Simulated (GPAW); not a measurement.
**Energy-loss spectra of AlN at finite momentum**

What would EELS show for AlN at finite q?

Calculated with GPAW 26.7.0; DFT, LDA, plane-wave PAW (GPAW data sets), scalar-relativistic, RPA, finite momentum transfer.

### Step 1. The structure

It takes space group F-43m (No. 216, cubic). The conventional cell has a = 4.368 Å, b = 4.368 Å, c = 4.368 Å, α = 90.00°, β = 90.00°, γ = 90.00°. Al has 4 N at 1.89 Å nearest. Nearest to N lie 4 Al at 1.89 Å. Farther neighbours and most contacts between anions are not listed.

### Step 2. Ground state

The self-consistent density comes first; it also tells whether there is a gap, which decides the occupations and the need for a Drude term.

This step: DFT, LDA, plane-wave PAW (GPAW data sets), scalar-relativistic, ground state (GPAW 26.7.0).

gs.py reads:

```python
from ase import Atoms
from ase.dft.bandgap import bandgap
from gpaw import GPAW, PW, FermiDirac

atoms = Atoms(['Al', 'N'],
              cell=[[0.000000000000, 2.183993559600, 2.183993559600],
                    [2.183993559600, 0.000000000000, 2.183993559600],
                    [2.183993559600, 2.183993559600, 0.000000000000]],
              scaled_positions=[[0.000000000000, 0.000000000000, 0.000000000000],
                                [0.250000000000, 0.250000000000, 0.250000000000]],
              pbc=[True, True, True])
atoms.calc = GPAW(mode=PW(450), xc='LDA', kpts={'size': (9, 9, 9), 'gamma': True},
                  occupations=FermiDirac(0.05), maxiter=150, txt='gs.txt')
print('energy (eV)', atoms.get_potential_energy())
print('Fermi level (eV)', atoms.calc.get_fermi_level())
print('valence electrons', atoms.calc.get_number_of_electrons())
print('gap (eV)', bandgap(atoms.calc, output=None)[0])
print('direct gap (eV)', bandgap(atoms.calc, direct=True, output=None)[0])
atoms.calc.write('gs.gpw')
```

The run is started by

```bash
$ OMP_NUM_THREADS=1 python gs.py
```

Numbers of over 12 decimals in the logs are rounded to 6 here.

What it wrote:

```text
__  _  _
 | _ |_)|_||  |
 |__||  | ||/\| - 26.7.0

Versions:
  Python: 3.12.14
  ASE:    3.29.0
  Numpy:  2.5.5
  Scipy:  1.18.1
  Libxc:  7.0.0

Input parameters:
  mode=PW(ecut=450.000000),
  kpts=MonkhorstPack(size=(9, 9, 9), gamma=True),
  maxiter=150,
  occupations=Occupations(name='fermi-dirac', width=0.05, fixmagmom=False),
  xc=XC(name='LDA')

Diagonalizing LCAO Hamiltonian
Converting LCAO to pw mode

[...]
|          6 |        18.061 |     0.000 |
|          7 |        18.061 |     0.000 |

Gap: 3.354 eV
Transition (v -> c):
  (s=0, k=0, n=3, [0.00, 0.00, 0.00]) -> (s=0, k=30, n=4, [0.44, 0.44, 0.00])
Direct/indirect transitions are different
Direct gap: 4.082 eV
Transition at: (s=0, k=0, n=3, [0.00, 0.00, 0.00])

--- standard output ---
energy (eV) -15.234444
Fermi level (eV) 6.731299
valence electrons 8.0
gap (eV) 3.354212
direct gap (eV) 4.082440
[key lines of the parts left out:]
Converged in 8 steps
Free energy:     -15.234444
dipole moment: (-8.689259, -8.689259, -8.689259)  # |e|*Ang
```

Wall time 3.7 s (1 thread of Arm Neoverse V1, shared host); peak memory 0.12 GiB.

Numbers from this step:

| Quantity | Value |
| --- | --- |
| energy | -15.23 eV |
| Fermi energy | 6.731 eV |
| gap on the k-mesh | 3.354 eV |
| direct gap on the mesh | 4.082 eV |
| electrons | 8 |

There is a gap, 3.35 eV on this mesh (points off the mesh can give less).

### Step 3. Bands for the response

At the fixed density, many empty bands are solved on the mesh of the response, since the spectrum sums over them.

This step: DFT, LDA, plane-wave PAW (GPAW data sets), scalar-relativistic, bands at fixed density (GPAW 26.7.0).

nscf.py reads:

```python
from ase.dft.bandgap import bandgap
from gpaw import GPAW, FermiDirac

calc = GPAW('gs.gpw').fixed_density(kpts={'size': (16, 16, 16), 'gamma': True}, nbands=23, convergence={'bands': 17},
                                    occupations=FermiDirac(0.001), txt='nscf.txt')
print('gap (eV)', bandgap(calc, output=None)[0])
print('direct gap (eV)', bandgap(calc, direct=True, output=None)[0])
print('top band over the Fermi level (eV)', min(calc.get_eigenvalues(kpt=k)[16] for k in range(len(calc.get_ibz_k_points()))) - calc.get_fermi_level())
calc.write('full.gpw', mode='all')
```

The run is started by

```bash
$ OMP_NUM_THREADS=1 python nscf.py
```

What it wrote:

```text
Diagonalizing LCAO Hamiltonian
Converting LCAO to pw mode
convergence criteria:
- Maximum integral of absolute [eigenst]ate change: 4e-08 eV^2 / valence electron
maximum number of iterations: 150

SCF iterations
|iter     |      energy | eigst |  dens |
|iter:   1||             | +2.99 |       |
|iter:   2||             | +1.25 |       |
|iter:   3||             | -1.29 |       |
|iter:   4||             | -3.07 |       |
|iter:   5||             | -5.20 |       |
|iter:   6||             | -6.83 |       |
|iter:   7||             | -7.84c|       |
SCF steps: 7
  __  _  _
 | _ |_)|_||  |
 |__||  | ||/\| - 26.7.0

Versions:
  Python: 3.12.14
  ASE:    3.29.0
  Numpy:  2.5.5
  Scipy:  1.18.1
  Libxc:  7.0.0

Input parameters:
  mode=PW(ecut=450.000000),
  convergence={'bands': 17},
  gpts=array([16, 16, 16]),
  kpts=MonkhorstPack(size=(16, 16, 16), gamma=True),
  maxiter=150,
  nbands=23,
  occupations=Occupations(name='fermi-dirac', width=0.001, fixmagmom=False),
  parallel={},
  xc=XC(name='LDA')

--- standard output ---
gap (eV) 3.168948
direct gap (eV) 4.082440
top band over the Fermi level (eV) 29.270632
```

Run time: 20 s. Hardware: 1 thread; peak memory 0.16 GiB.

Read-outs, printed or worked out from the files:

- gap on the k-mesh: 3.169 eV

### Step 4. Loss at finite momentum

The inverse dielectric function at finite momentum is what electrons and inelastic X-rays measure.

This step: DFT, LDA, plane-wave PAW (GPAW data sets), scalar-relativistic, RPA, finite momentum transfer (GPAW 26.7.0).

eels.py reads:

```python
import numpy as np
from gpaw.response.df import DielectricFunction

df = DielectricFunction('full.gpw', frequencies={'type': 'nonlinear', 'domega0': 0.03, 'omega2': 8},
                        ecut=80,
                        eta=0.1,
                        nbands=17,
                        txt='df.txt')
for i, q_c in enumerate([[0.0625000000, 0.0625000000, 0.0000000000], [0.1875000000, 0.1875000000, 0.0000000000], [0.3125000000, 0.3125000000, 0.0000000000], [0.5000000000, 0.5000000000, 0.0000000000], [0.7500000000, 0.7500000000, 0.0000000000], [1.0000000000, 1.0000000000, 0.0000000000]]):
    df.get_eels_spectrum(xc='RPA', q_c=np.array(q_c), filename=f'eels_{i}.csv')
```

The run is started by

```bash
$ OMP_NUM_THREADS=1 python eels.py
```

What it wrote:

```text
Using integrator: PointIntegrator
NonLinearFrequencyDescriptor(from 0.000 to 50.622 eV, 467 points)
Nonperiodic BCs:  [False False False]
Using integrator: PointIntegrator
NonLinearFrequencyDescriptor(from 0.000 to 50.622 eV, 467 points)
Nonperiodic BCs:  [False False False]

Calculating chi0 body with:
    Ground state adapter containing:
    Number of spins: 1
    Number of kpoints: 4096
    Number of irreducible kpoints: 145
    Number of completely occupied states: 4
    Number of partially occupied states: 4

    Linear response parametrization:
    q_c: [0.0625, 0.0625, 0.0]
    Number of frequency points: 467
    Planewave cutoff: 80.0
    Number of bands: 17
    Number of planewaves: 27
    Broadening (eta): 0.1

Integrating chi0 body.

Symmetries of q_c:
    Direct symmetries (Uq -> q): 4
    Indirect symmetries (TUq -> q): 4
In total 8 allowed symmetries.

648 groups of equivalent kpoints. 84.1796875% reduction.

Integral kind: spectral function
```

Run time: 23 s. Hardware: 1 thread; peak memory 0.23 GiB.

This step gave:

```
centre of weight of the strongest loss peak in the window : 21.69 eV
```

The loss function −Im 1/ε(q,E) has structure finer than the step of the table below, so its rows give means over 1 eV, whole bins alone (the curve runs from 0 to 29.1 eV). Peaks (eV: height): q = 0.18 Å⁻¹ 20.8: 2.97, 21.8: 3.29; q = 0.54 Å⁻¹ 22.6: 2.57; q = 0.90 Å⁻¹ 20.7: 1.44, 21.8: 1.48, 23.3: 1.50, 27.8: 1.27; q = 1.44 Å⁻¹ 21.0: 1.06, 28.7: 1.09; q = 2.16 Å⁻¹ 18.3: 0.388, 21.2: 0.380, 26.4: 0.489.

The momentum lies along (0.00, 0.00, 1.00); shown as far as the bands summed reach, 29 eV. The loss function −Im 1/ε(q,E) by energy loss; means over each step:

```tsv
energy loss (eV)	q = 0.18 Å⁻¹	q = 0.54 Å⁻¹	q = 0.90 Å⁻¹	q = 1.44 Å⁻¹	q = 2.16 Å⁻¹
1	5.4e-4	4.9e-4	4.3e-4	3.0e-4	1.8e-4
2	0.00115	0.00104	9.3e-4	6.6e-4	3.8e-4
3	0.00202	0.00176	0.00164	0.00164	6.4e-4
4	0.00678	0.00310	0.00535	0.00554	0.00109
5	0.0269	0.0130	0.0140	0.0127	0.00311
6	0.0591	0.0614	0.0565	0.0285	0.0208
7	0.0911	0.115	0.110	0.0573	0.0423
8	0.154	0.149	0.140	0.108	0.0705
9	0.236	0.193	0.150	0.0981	0.0698
10	0.191	0.169	0.116	0.0931	0.0545
11	0.200	0.170	0.141	0.0955	0.0802
12	0.220	0.184	0.143	0.102	0.103
13	0.213	0.194	0.172	0.102	0.110
14	0.287	0.246	0.206	0.154	0.118
15	0.293	0.317	0.317	0.301	0.126
16	0.401	0.441	0.423	0.360	0.119
17	0.560	0.552	0.505	0.308	0.196
18	0.748	0.807	0.713	0.455	0.346
19	1.23	1.29	1.09	0.733	0.344
20	1.94	1.60	1.33	0.803	0.350
21	2.64	1.82	1.34	0.898	0.365
22	3.05	2.32	1.34	0.684	0.297
23	2.28	2.20	1.45	0.633	0.274
24	1.19	1.23	1.08	0.551	0.271
25	1.26	1.20	1.07	0.553	0.357
26	1.18	1.15	1.09	0.692	0.443
27	0.797	1.01	1.11	0.877	0.444
28	0.758	0.998	1.16	0.956	0.444
```

### Step 5. Outcome

```yaml
centre_of_weight_of_the_strongest_loss_peak_in_the_window: 21.7 eV
```

**Reading.** At q = 0.18 Å⁻¹ the loss function has distinct maxima near 8.8 eV, 20.8 eV, 21.8 eV and 25.1 eV. Heights and fine structure depend on the k-mesh and the broadening typed. The window ends at 29 eV, and stronger loss can lie above it. Excitons are missing, and the LDA gap sets the onset of loss too low as a rule.

[Machine, clock and banner lines and Python warnings are left out of the logs.]

[Logs are printed without paths, hosts, clocks, repeated set-up lines and the standing remarks that a program may print on its own settings, such as how far it seeks lower states.]

[Hosts, paths, dates, database ids (printed as entryN), source tags and the programs' standing remarks are cut or masked in the printed files.]
